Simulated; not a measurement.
**Charge state −1 of O_i (6-fold void) in SiO2 (P3_221)**

One charge state (−1) of a self-interstitial in SiO2 (P3_221), run in a cell of 72 host atoms with 1 O put in.

Main program and level: unnamed code; plane-wave PAW DFT, PBEsol; relaxation and single points of a defect supercell at fixed charge in a uniform background.

## 1. The starting structure

The cell holds 73 atoms: 24 Si and 49 O. Its edges and angles: a = 9.896 Å, b = 9.896 Å, c = 10.882 Å, α = 90.0°, β = 90.0°, γ = 120.0°. It derives from SiO2 (space group P3_221). Nearest the centre at fractional (0.463, 0.173, 0.405): O73 at 0.00 Å, O9 at 2.18 Å, Si3 at 2.18 Å, O17 at 2.19 Å, O40 at 2.19 Å, O23 at 2.19 Å, O7 at 2.37 Å, O43 at 2.63 Å. The cell carries charge −1.

The host's dielectric constants go in as inputs: (2.49, 2.49, 2.52) for the electrons alone, (4.63, 4.63, 4.85) with the ions, from a response run on this crystal (DFPT, PBEsol) at that run's own cell.

The cell's shortest repeat is 9.9 Å.

Spin is on, and the cell's moment is fixed at 1 μB.

## 2. Relaxation, PBEsol

Each atom starts 0.05 Å or so off its site in a random direction. Forces are taken at one point at (¼, ¼, ¼). The cell holds 1 electron more than the neutral one, with a uniform background that keeps it neutral on the whole. The electron count is odd, so at least one spin is unpaired; this run locks the moment at 1 μB.

Contents of qm1_M1.relax/input.yaml:

```yaml
crystal:
  lattice:
    - [9.89647401, 0.0, 0.0]
    - [-4.94823701, 8.5705979, 0.0]
    - [0.0, 0.0, 10.88248217]
  atoms:
    - { symbol: Si, position: [0.0, 0.23513139, 0.16666667] }
    - { symbol: Si, position: [0.26486861, 0.26486861, 0.0] }
    - { symbol: Si, position: [0.23513139, 0.0, 0.33333333] }
    - { symbol: O, position: [0.07267881, 0.36643258, 0.27399048] }
    - { symbol: O, position: [0.29375378, 0.42732119, 0.44065715] }
    - { symbol: O, position: [0.13356742, 0.20624622, 0.10732382] }
    - { symbol: O, position: [0.20624622, 0.13356742, 0.39267618] }
    - { symbol: O, position: [0.42732119, 0.29375378, 0.05934285] }
    - { symbol: O, position: [0.36643258, 0.07267881, 0.22600952] }
    - { symbol: Si, position: [0.0, 0.23513139, 0.66666667] }
    - { symbol: Si, position: [0.26486861, 0.26486861, 0.5] }
    - { symbol: Si, position: [0.23513139, 0.0, 0.83333333] }
    - { symbol: O, position: [0.07267881, 0.36643258, 0.77399048] }
    - { symbol: O, position: [0.29375378, 0.42732119, 0.94065715] }
    - { symbol: O, position: [0.13356742, 0.20624622, 0.60732382] }
    - { symbol: O, position: [0.20624622, 0.13356742, 0.89267618] }
    - { symbol: O, position: [0.42732119, 0.29375378, 0.55934285] }
    - { symbol: O, position: [0.36643258, 0.07267881, 0.72600952] }
    - { symbol: Si, position: [0.0, 0.73513139, 0.16666667] }
    - { symbol: Si, position: [0.26486861, 0.76486861, 0.0] }
    - { symbol: Si, position: [0.23513139, 0.5, 0.33333333] }
    - { symbol: O, position: [0.07267881, 0.86643258, 0.27399048] }
    - { symbol: O, position: [0.29375378, 0.92732119, 0.44065715] }
    - { symbol: O, position: [0.13356742, 0.70624622, 0.10732382] }
    - { symbol: O, position: [0.20624622, 0.63356742, 0.39267618] }
    - { symbol: O, position: [0.42732119, 0.79375378, 0.05934285] }
    - { symbol: O, position: [0.36643258, 0.57267881, 0.22600952] }
    - { symbol: Si, position: [0.0, 0.73513139, 0.66666667] }
    - { symbol: Si, position: [0.26486861, 0.76486861, 0.5] }
    - { symbol: Si, position: [0.23513139, 0.5, 0.83333333] }
    - { symbol: O, position: [0.07267881, 0.86643258, 0.77399048] }
    - { symbol: O, position: [0.29375378, 0.92732119, 0.94065715] }
    - { symbol: O, position: [0.13356742, 0.70624622, 0.60732382] }
    - { symbol: O, position: [0.20624622, 0.63356742, 0.89267618] }
    - { symbol: O, position: [0.42732119, 0.79375378, 0.55934285] }
    - { symbol: O, position: [0.36643258, 0.57267881, 0.72600952] }
    - { symbol: Si, position: [0.5, 0.23513139, 0.16666667] }
    - { symbol: Si, position: [0.76486861, 0.26486861, 0.0] }
    - { symbol: Si, position: [0.73513139, 0.0, 0.33333333] }
    - { symbol: O, position: [0.57267881, 0.36643258, 0.27399048] }
    - { symbol: O, position: [0.79375378, 0.42732119, 0.44065715] }
    - { symbol: O, position: [0.63356742, 0.20624622, 0.10732382] }
    - { symbol: O, position: [0.70624622, 0.13356742, 0.39267618] }
    - { symbol: O, position: [0.92732119, 0.29375378, 0.05934285] }
    - { symbol: O, position: [0.86643258, 0.07267881, 0.22600952] }
    - { symbol: Si, position: [0.5, 0.23513139, 0.66666667] }
    - { symbol: Si, position: [0.76486861, 0.26486861, 0.5] }
    - { symbol: Si, position: [0.73513139, 0.0, 0.83333333] }
    - { symbol: O, position: [0.57267881, 0.36643258, 0.77399048] }
    - { symbol: O, position: [0.79375378, 0.42732119, 0.94065715] }
    - { symbol: O, position: [0.63356742, 0.20624622, 0.60732382] }
    - { symbol: O, position: [0.70624622, 0.13356742, 0.89267618] }
    - { symbol: O, position: [0.92732119, 0.29375378, 0.55934285] }
    - { symbol: O, position: [0.86643258, 0.07267881, 0.72600952] }
    - { symbol: Si, position: [0.5, 0.73513139, 0.16666667] }
    - { symbol: Si, position: [0.76486861, 0.76486861, 0.0] }
    - { symbol: Si, position: [0.73513139, 0.5, 0.33333333] }
    - { symbol: O, position: [0.57267881, 0.86643258, 0.27399048] }
    - { symbol: O, position: [0.79375378, 0.92732119, 0.44065715] }
    - { symbol: O, position: [0.63356742, 0.70624622, 0.10732382] }
    - { symbol: O, position: [0.70624622, 0.63356742, 0.39267618] }
    - { symbol: O, position: [0.92732119, 0.79375378, 0.05934285] }
    - { symbol: O, position: [0.86643258, 0.57267881, 0.22600952] }
    - { symbol: Si, position: [0.5, 0.73513139, 0.66666667] }
    - { symbol: Si, position: [0.76486861, 0.76486861, 0.5] }
    - { symbol: Si, position: [0.73513139, 0.5, 0.83333333] }
    - { symbol: O, position: [0.57267881, 0.86643258, 0.77399048] }
    - { symbol: O, position: [0.79375378, 0.92732119, 0.94065715] }
    - { symbol: O, position: [0.63356742, 0.70624622, 0.60732382] }
    - { symbol: O, position: [0.70624622, 0.63356742, 0.89267618] }
    - { symbol: O, position: [0.92732119, 0.79375378, 0.55934285] }
    - { symbol: O, position: [0.86643258, 0.57267881, 0.72600952] }
    - { symbol: O, position: [0.462931, 0.173328, 0.405135] }
  host:
    repeats: [2, 2, 2]
    atoms:
      - { symbol: Si, position: [0.0, 0.47026278, 0.33333333] }
      - { symbol: Si, position: [0.52973722, 0.52973722, 0.0] }
      # ... 7 more atoms of the perfect host
total_charge: -1
basis:
  ecutwfc: 420
  xc_grid: 2
hamiltonian:
  xc: pbesol
  pseudopotentials: { kind: paw, paw: { folder: soft_1 }, xc_functional: pbe }
kpoints:
  mp_grid: { grid: [1, 1, 1], shift: [0.25, 0.25, 0.25] }
magnetization:
  spin_polarized: true
  initial_magnetization: 1
  spin_locking: { lock_magnetization: hard }
scf:
  occupations: { method: fixed }
  max_iter: 100
output:
  forces: true
  charged_corrections:
    epsilon: [2.49, 2.49, 2.52]
    static_epsilon: [4.63, 4.63, 4.85]
    defect_position: [0.462931, 0.173328, 0.405135]
relax:
  f_tol: 0.02
  max_steps: 80
  random_displacement: { amplitude: 0.05, seed: 2744 }
checkpoint:
  write: "../qm1_M1.relax.run"
  compress: false
  write_wavefunctions: true
  write_every: 100000
```

Launch:

```bash
> dft run input.yaml --threads 4 --pin off --max-ram 7536MiB --backend cpu --events-out ev --progress --plain --runs-dir out
```

Numbers of over 12 decimals in the logs are rounded to 6 here.

Log:

```text
[... repeated set-up lines and file paths are left out, and long positions are rounded to six places ...]
Engine: dft, aarch64-unknown-linux-gnu
Pseudopotentials: kind: paw
Pseudopotential: Si, paw, valence charge 4, recommended cutoff 420 eV (normal), soft_1/Si.paw
Pseudopotential: O, paw, valence charge 6, recommended cutoff 420 eV (normal), soft_1/O.paw
Functional definition: PBEsol
  exchange = pbesol_x
  correlation = pbesol_c
Crystal: 73 atoms, lattice volume = 923.038 Å³
Basis set: ecut = 420 eV, 18049 PW (Γ), exchange–correlation on 144×144×150 points (8 copies of the dense FFT grid, shifted against one another)
Bands: 269, of which v1, the nominal top of the filled ones, is band 196 counted from 1 (195 counted from 0)
Symmetry: 1 space group operations
k-points: 1
Non-local potential: Si, projectors of the file, l = 0: 2, l = 1: 2, l = 2: 1
Non-local potential: O, projectors of the file, l = 0: 2, l = 1: 2, l = 2: 1
PAW form: soft (Blöchl's): semilocal exchange-correlation on the pseudo side does not see the compensation charge
PAW frozen core: Si, regenerated for the run's functional, and the local potential with it (the file was generated under x = pbe(κ = 0.804, μ = 0.219515), c = pbe(β = 0.066725))
PAW frozen core: O, regenerated for the run's functional, and the local potential with it (the file was generated under x = pbe(κ = 0.804, μ = 0.219515), c = pbe(β = 0.066725))
PAW one-centre angular grid: Si, 110 points (default); XC on 64 Gauss nodes
PAW one-centre angular grid: O, 110 points (default); XC on 64 Gauss nodes
Initial density: superposition of atomic densities (chi_scale 0.1, normalization cell, long waves kept (reshape's long-wave potential 0.18 eV rms))
Starting moments: Σ|m| = 1 μB on 73 of 73 sites
Initial wavefunctions: pseudopotential atomic-orbital guess
Functional: x = pbesol(κ = 0.804, μ = 0.123457), c = pbesol(β = 0.046)
SCF iter   1: F=—  HF=-42496.352016 eV  |F-HF|=—  |Δ(HF+E_count)|=         —  Δρ=6.12e-2 (↑5.99e-2 ↓6.12e-2)  dr2=1.19e2  dr2_m=1.05e0  M=1.000 μB ∫|m|=1.050 μB  β_m=0.30  ethr=3.10e-3  ⟨swp⟩=5.0  Hψ=1750  notcnv=0  defer=138
preconditioner: auto → Resta (q_TF=auto, 2.364 Å⁻¹)  ε∞=2.9  [insulator: Δε(μ)=0.075 eV  Ē_g=17.676 eV  n_scr=212 (ndim 8)  ℏωp=24.2 eV  f_vac=0.007  ε∞_Penn≈2.9]
spin=Collinear: Resta preconditioning applied to the charge; magnetization (m = ρ↑ − ρ↓) channel mixes plain (no charge-response kernel on spin).
SCF iter   2: F=—  HF=-42469.917039 eV  |F-HF|=—  |Δ(HF+E_count)|=    2.64e1  Δρ=3.00e-2 (↑2.87e-2 ↓3.00e-2)  dr2=2.70e1  dr2_m=5.32e-1  M=1.000 μB ∫|m|=1.047 μB  β_m=0.42  ethr=3.10e-3  ⟨swp⟩=3.0  Hψ=957  notcnv=0  defer=143
SCF iter   3: F=—  HF=-42464.210449 eV  |F-HF|=—  |Δ(HF+E_count)|=    5.71e0  Δρ=1.29e-2 (↑1.23e-2 ↓1.29e-2)  dr2=2.61e0  dr2_m=1.12e-1  M=1.000 μB ∫|m|=1.066 μB  β_m=0.67  ethr=3.10e-3  ⟨swp⟩=3.0  Hψ=801  notcnv=0  defer=143
SCF iter   4: F=—  HF=-42464.195206 eV  |F-HF|=—  |Δ(HF+E_count)|=   1.52e-2  Δρ=2.03e-3 (↑2.03e-3 ↓1.51e-3)  dr2=1.04e-1  dr2_m=2.21e-3  M=1.000 μB ∫|m|=1.098 μB  β_m=0.64  ethr=6.67e-4  ⟨swp⟩=2.5  Hψ=908  notcnv=0  defer=139
SCF iter   5: F=—  HF=-42464.212201 eV  |F-HF|=—  |Δ(HF+E_count)|=   1.70e-2  Δρ=9.81e-4 (↑6.44e-4 ↓9.81e-4)  dr2=2.01e-2  dr2_m=8.02e-4  M=1.000 μB ∫|m|=1.107 μB  β_m=0.71  ethr=2.67e-5  ⟨swp⟩=3.5  Hψ=708  notcnv=0  defer=143
SCF iter   6: F=—  HF=-42464.229146 eV  |F-HF|=—  |Δ(HF+E_count)|=   1.69e-2  Δρ=4.59e-4 (↑3.16e-4 ↓4.59e-4)  dr2=3.19e-3  dr2_m=3.66e-4  M=1.000 μB ∫|m|=1.106 μB  β_m=0.86  ethr=5.13e-6  ⟨swp⟩=3.0  Hψ=861  notcnv=0  defer=143
SCF iter   7: F=—  HF=-42464.232802 eV  |F-HF|=—  |Δ(HF+E_count)|=   3.66e-3  Δρ=4.18e-4 (↑2.14e-4 ↓4.18e-4)  dr2=1.55e-3  dr2_m=3.18e-4  M=1.000 μB ∫|m|=1.107 μB  β_m=0.81  ethr=8.15e-7  ⟨swp⟩=3.0  Hψ=777  notcnv=0  defer=143
SCF iter   8: F=—  HF=-42464.232940 eV  |F-HF|=—  |Δ(HF+E_count)|=   1.38e-4  Δρ=3.14e-4 (↑5.53e-5 ↓3.14e-4)  dr2=3.06e-4  dr2_m=2.45e-4  M=1.000 μB ∫|m|=1.107 μB  β_m=0.90  ethr=3.96e-7  ⟨swp⟩=2.0  Hψ=773  notcnv=0  defer=143
SCF iter   9: F=—  HF=-42464.233247 eV  |F-HF|=—  |Δ(HF+E_count)|=   3.07e-4  Δρ=2.55e-4 (↑3.93e-5 ↓2.55e-4)  dr2=1.96e-4  dr2_m=1.64e-4  M=1.000 μB ∫|m|=1.107 μB  β_m=0.95  ethr=7.82e-8  ⟨swp⟩=3.0  Hψ=891  notcnv=0  defer=143
SCF iter  10: F=—  HF=-42464.233736 eV  |F-HF|=—  |Δ(HF+E_count)|=   4.89e-4  Δρ=1.49e-4 (↑9.99e-5 ↓1.49e-4)  dr2=2.77e-4  dr2_m=3.19e-5  M=1.000 μB ∫|m|=1.108 μB  β_m=0.85  ethr=5.01e-8  ⟨swp⟩=4.0  Hψ=1046  notcnv=0  defer=143
SCF iter  11: F=—  HF=-42464.233740 eV  |F-HF|=—  |Δ(HF+E_count)|=   4.34e-6  Δρ=1.04e-4 (↑2.95e-5 ↓1.04e-4)  dr2=5.19e-5  dr2_m=2.39e-5  M=1.000 μB ∫|m|=1.108 μB  β_m=0.92  ethr=5.01e-8  ⟨swp⟩=3.0  Hψ=939  notcnv=0  defer=143
SCF iter  12: F=—  HF=-42464.233790 eV  |F-HF|=—  |Δ(HF+E_count)|=   4.99e-5  Δρ=3.51e-5 (↑2.46e-5 ↓3.51e-5)  dr2=1.50e-5  dr2_m=1.33e-6  M=1.000 μB ∫|m|=1.108 μB  β_m=0.85  ethr=1.33e-8  ⟨swp⟩=2.5  Hψ=790  notcnv=0  defer=143
SCF iter  13: F=-42464.233790 eV  HF=-42464.233792 eV  |F-HF|=1.51e-6  |Δ(HF+E_count)|=   2.06e-6  Δρ=1.69e-5 (↑9.28e-6 ↓1.69e-5)  dr2=2.64e-6  dr2_m=3.22e-7  M=1.000 μB ∫|m|=1.108 μB  ethr=2.56e-9  ⟨swp⟩=5.5  Hψ=1628  notcnv=0
SCF 1 converged in 13 iterations: F = -42464.233790 eV  dr2 = 2.64e-6
  greatest PAW one-centre occupation: 0.885 electrons in one spin orbital (limit 2), on the O atom at site 72 (counted from 0), in its partial waves of l = 0
relax step   1: F+E_penalty+E_count = -42464.23379034 eV  Δ(F+E_penalty+E_count) = +0.000e0 eV  max|allowed force component| = 4.626e0 eV/Å  Δτ_max = 0.0000 Å  (13 SCF iters, dr2 threshold 1.00e-5 eV, accepted)
[... the SCF cycles and remarks between the steps are left out from here to the last step ...]
relax step   2: F+E_penalty+E_count = -42467.16310302 eV  Δ(F+E_penalty+E_count) = -2.929e0 eV  max|allowed force component| = 3.758e0 eV/Å  Δτ_max = 0.1403 Å  (8 SCF iters, dr2 threshold 1.00e-4 eV, accepted)
relax step   3: F+E_penalty+E_count = -42469.25723081 eV  Δ(F+E_penalty+E_count) = -2.094e0 eV  max|allowed force component| = 2.114e0 eV/Å  Δτ_max = 0.2000 Å  (7 SCF iters, dr2 threshold 1.00e-4 eV, accepted)
relax step   4: F+E_penalty+E_count = -42469.91817143 eV  Δ(F+E_penalty+E_count) = -6.609e-1 eV  max|allowed force component| = 3.832e-1 eV/Å  Δτ_max = 0.2000 Å  (8 SCF iters, dr2 threshold 1.00e-4 eV, accepted)
relax step   5: F+E_penalty+E_count = -42469.95607244 eV  Δ(F+E_penalty+E_count) = -3.790e-2 eV  max|allowed force component| = 6.976e-1 eV/Å  Δτ_max = 0.1526 Å  (8 SCF iters, dr2 threshold 9.18e-6 eV, accepted)
[...]
relax step  17: F+E_penalty+E_count = -42470.59813406 eV  Δ(F+E_penalty+E_count) = -9.262e-2 eV  max|allowed force component| = 2.325e-1 eV/Å  Δτ_max = 0.2000 Å  (7 SCF iters, dr2 threshold 1.00e-4 eV, accepted)
relax step  18: F+E_penalty+E_count = -42470.60939306 eV  Δ(F+E_penalty+E_count) = -1.126e-2 eV  max|allowed force component| = 2.094e-1 eV/Å  Δτ_max = 0.0676 Å  (7 SCF iters, dr2 threshold 1.01e-5 eV, accepted)
relax step  19: F+E_penalty+E_count = -42470.58700968 eV  Δ(F+E_penalty+E_count) = +2.238e-2 eV  max|allowed force component| = 3.890e-1 eV/Å  Δτ_max = 0.1385 Å  (7 SCF iters, dr2 threshold 8.17e-6 eV, rejected (line search))
relax step  20: F+E_penalty+E_count = -42470.61307976 eV  Δ(F+E_penalty+E_count) = -3.687e-3 eV  max|allowed force component| = 7.218e-2 eV/Å  Δτ_max = 0.0358 Å  (10 SCF iters, accepted)
relax step  21: F+E_penalty+E_count = -42470.61476187 eV  Δ(F+E_penalty+E_count) = -1.682e-3 eV  max|allowed force component| = 3.140e-2 eV/Å  Δτ_max = 0.0177 Å  (7 SCF iters, dr2 threshold 6.19e-7 eV, accepted)
SCF iter   1: F=—  HF=-42470.616145 eV  |F-HF|=—  |Δ(HF+E_count)|=         —  Δρ=3.38e-4 (↑2.48e-4 ↓3.38e-4)  dr2=1.22e-3  dr2_m=2.31e-4  M=1.000 μB ∫|m|=1.102 μB  β_m=0.30  ethr=3.34e-6  ⟨swp⟩=5.0  Hψ=1071  notcnv=0  defer=143
SCF iter   2: F=—  HF=-42470.616019 eV  |F-HF|=—  |Δ(HF+E_count)|=   1.26e-4  Δρ=2.38e-4 (↑1.83e-4 ↓2.38e-4)  dr2=6.42e-4  dr2_m=1.20e-4  M=1.000 μB ∫|m|=1.102 μB  β_m=0.65  ethr=3.13e-7  ⟨swp⟩=2.0  Hψ=849  notcnv=0  defer=143
SCF iter   3: F=—  HF=-42470.616004 eV  |F-HF|=—  |Δ(HF+E_count)|=   1.50e-5  Δρ=1.40e-4 (↑7.09e-5 ↓1.40e-4)  dr2=3.37e-4  dr2_m=1.81e-5  M=1.000 μB ∫|m|=1.102 μB  β_m=0.51  ethr=1.64e-7  ⟨swp⟩=2.0  Hψ=747  notcnv=0  defer=138
SCF iter   4: F=—  HF=-42470.615938 eV  |F-HF|=—  |Δ(HF+E_count)|=   6.61e-5  Δρ=2.51e-5 (↑2.34e-5 ↓2.51e-5)  dr2=1.12e-5  dr2_m=4.09e-7  M=1.000 μB ∫|m|=1.102 μB  β_m=0.73  ethr=8.62e-8  ⟨swp⟩=2.5  Hψ=702  notcnv=0  defer=138
SCF iter   5: F=—  HF=-42470.614938 eV  |F-HF|=—  |Δ(HF+E_count)|=   1.00e-3  Δρ=1.49e-5 (↑1.16e-5 ↓1.49e-5)  dr2=4.32e-6  dr2_m=1.90e-7  M=1.000 μB ∫|m|=1.102 μB  β_m=0.66  ethr=2.87e-9  ⟨swp⟩=2.5  Hψ=781  notcnv=0  defer=138
SCF iter   6: F=—  HF=-42470.614938 eV  |F-HF|=—  |Δ(HF+E_count)|=   4.97e-7  Δρ=3.59e-6 (↑3.59e-6 ↓3.46e-6)  dr2=3.78e-7  dr2_m=6.40e-9  M=1.000 μB ∫|m|=1.102 μB  β_m=0.68  ethr=1.11e-9  ⟨swp⟩=2.0  Hψ=697  notcnv=0  defer=138
SCF iter   7: F=-42470.614938 eV  HF=-42470.614938 eV  |F-HF|=1.04e-8  |Δ(HF+E_count)|=   2.80e-8  Δρ=1.24e-6 (↑1.14e-6 ↓1.24e-6)  dr2=3.71e-8  dr2_m=1.60e-9  M=1.000 μB ∫|m|=1.102 μB  ethr=2.56e-11  ⟨swp⟩=4.0  Hψ=1607  notcnv=0
SCF 22 converged in 7 iterations: F = -42470.614938 eV  dr2 = 3.71e-8
relax step  22: F+E_penalty+E_count = -42470.61493767 eV  Δ(F+E_penalty+E_count) = -1.758e-4 eV  max|allowed force component| = 1.923e-2 eV/Å  Δτ_max = 0.0068 Å  (7 SCF iters, accepted)
NSCF: frozen V_eff on 1 k-points
the band table was solved once a step of the walk had ended and its energy, with any forces and stress, was formed, with the checks that follow a solve (2915 applications of the Hamiltonian). They found nothing against the state; [...]
SCF converged after 7 iterations
Stability checked in part: among states of this total moment the steps that led to this state did not find it unstable. No probe was made; neither looks for a lower state of another moment (fixed_total_moment; see scf.lower_state_search)
Magnetization: 1.0000 μB (196.0000 up, 195.0000 down)
Absolute magnetization: 1.1028 μB (∫|ρ↑−ρ↓|, with the PAW one-centre terms)
Spin contamination: 0.0031 ħ² per cell (⟨S²⟩ above its minimum at these occupations)
Per-site moments (μB) at R_I (Å): [(0.000184066, 0.662867), (-0.00015631, 0.663927), (-0.00240814, 0.683172), [... 70 left out ...]
Free energy (F): -42470.614938 eV
Harris-Foulkes:  -42470.614938 eV  (|F-HF|=1.04e-8)
Internal energy: -42470.614938 eV  (E = F + TS)
E sigma→0 (E₀):  -42470.614938 eV
Fermi energy:    3.319600 (↑ 3.319600, ↓ 3.038953) eV
--- Per-component energies (eV) ---
  E_band       = -1705.556147
  E_kinetic    = 9474.682556
  E_local      = -23808.326654  (includes V_loc(G=0)·N_el)
  E_nonlocal   = 3114.450153
  E_hartree    = 8689.410328
  E_xc         = -4839.372782
  E_vxc        = -5635.823854  (∫ρ·V_xc dr)
  E_paw        = -19692.096272  (= ΣΔE_a)
  E_vpaw       = -2229.400105  (= ΣTr[D̂ρ^β])
  E_aug_tail   = 0.040747  (compensation charges beyond the density's cutoff)
  E_ewald      = -15411.889577
  E_core_change = 2.486565  (= ΣΔE_core)
  E_smearing   = -0.000000  (= −TS)
  E_closure    = -0.000000  (closes the sum)
  E_deformation_potential = -11.774479  (in the stress; not in F)
  Σ components = -42470.614938   (vs F -42470.614938, Δ=0.00e0)
--- Forces (eV/Å), atoms counted from 1 ---
  atom   1  Si     0.00129728     0.00163391    -0.00446334
  atom   2  Si     0.00409603     0.00675573    -0.00761471
  atom   3  Si    -0.01315420    -0.00799566    -0.00659592
  [... 3 atoms left out ...]
  atom   7  O     -0.00002340    -0.00591997    -0.00052893
  [... 1 atom left out ...]
  atom   9  O      0.01352556     0.00455662     0.01922727
  [... 7 atoms left out ...]
  atom  17  O     -0.00281496    -0.00030818    -0.00210875
  [... 5 atoms left out ...]
  atom  23  O     -0.00397455     0.00313523    -0.00392274
  [... 13 atoms left out ...]
  atom  37  Si    -0.01166862     0.00196950    -0.01910201
  [... 2 atoms left out ...]
  atom  40  O      0.00014644    -0.00126612    -0.00025585
  [... 2 atoms left out ...]
  atom  43  O      0.00375652    -0.00252889    -0.00114487
  [... 7 atoms left out ...]
  atom  51  O      0.00364243     0.00080991    -0.00102341
  [... 21 atoms left out ...]
  atom  73  O      0.01586281    -0.00268090     0.00159330
  max |Σ_I F_I| component: 5.82e-5 eV/Å
--- Charged-cell corrections in eV (Makov–Payne, q = -1.000 e, ε = [4.630, 4.630, 4.850]) ---
  F (periodic)     = -42470.614938  (uncorrected; the corrections below are reported, never added to it)
  E_corr1          = +0.446651  (monopole, q²α_M/2ε̄L, of the cell on which ε is isotropic)
  F Makov-Payne    = -42470.168286  (F + E_corr1; no measured alignment; for a localised charge, not one spread in a band: unchecked)
  no potential alignment in this run, which stands beside a crystal: run the host's input off dft write-host-input, and read the two finished runs by dft place-levels (neither reads a slab, a wire or a sheet, whose cell leaves a vacuum)
--- Band table (eV) ---
  k-point 0 ↑: bands = ["-16.8070", "-16.6781", "-16.6393", "-16.5797", [... 261 left out ...] "14.1403", "14.1936", "14.2254", "14.2595"]
  k-point 0 ↓: bands = ["-16.7978", "-16.6770", "-16.6083", "-16.5778", [... 261 left out ...] "14.1475", "14.1993", "14.2354", "14.2681"]
--- Relaxed structure (22 steps of the walk, 21 accepted, 0 SCFs on fresh bases) ---
  F+E_penalty+E_count = -42470.61493767 eV   max|allowed force component| = 1.923e-2 eV/Å
  atoms:
    - { symbol: Si, position: [0.003056, 0.243762, 0.168284] }
    - { symbol: Si, position: [0.279371, 0.276065, 0.000526] }
    - { symbol: Si, position: [0.247321, 0.004283, 0.331058] }
    [... 3 atoms left out ...]
    - { symbol: O, position: [0.208789, 0.134648, 0.392083] }
    [... 1 atom left out ...]
    - { symbol: O, position: [0.283109, 0.084359, 0.176978] }
    [... 7 atoms left out ...]
    - { symbol: O, position: [0.425797, 0.296348, 0.562138] }
    [... 5 atoms left out ...]
    - { symbol: O, position: [0.269599, 0.925112, 0.461713] }
    [... 13 atoms left out ...]
    - { symbol: Si, position: [0.477959, 0.218034, 0.172886] }
    [... 2 atoms left out ...]
    - { symbol: O, position: [0.563065, 0.366310, 0.271069] }
    [... 2 atoms left out ...]
    - { symbol: O, position: [0.717583, 0.130659, 0.398837] }
    [... 7 atoms left out ...]
    - { symbol: O, position: [0.632697, 0.207791, 0.606994] }
    [... 21 atoms left out ...]
    - { symbol: O, position: [0.436184, 0.069367, 0.289001] }
```

Elapsed: 9.3 min, on 4 threads of Arm Neoverse V1, shared host; peak memory 2.7 GiB.

(Part 1 of 2 ends here.)

[Logs are printed without paths, hosts, clocks, repeated set-up lines and the standing remarks that a program may print on its own settings, such as how far it seeks lower states.]

[Hosts, paths, dates, database ids (printed as entryN), source tags and the programs' standing remarks are cut or masked in the printed files.]

[A defect's name tells the site on which it was built; relaxed atoms can leave that site.]

[For some hosts the program warned that the k-mesh of the response run may be too coarse for force constants and the static dielectric constant; such warnings are not shown here.]
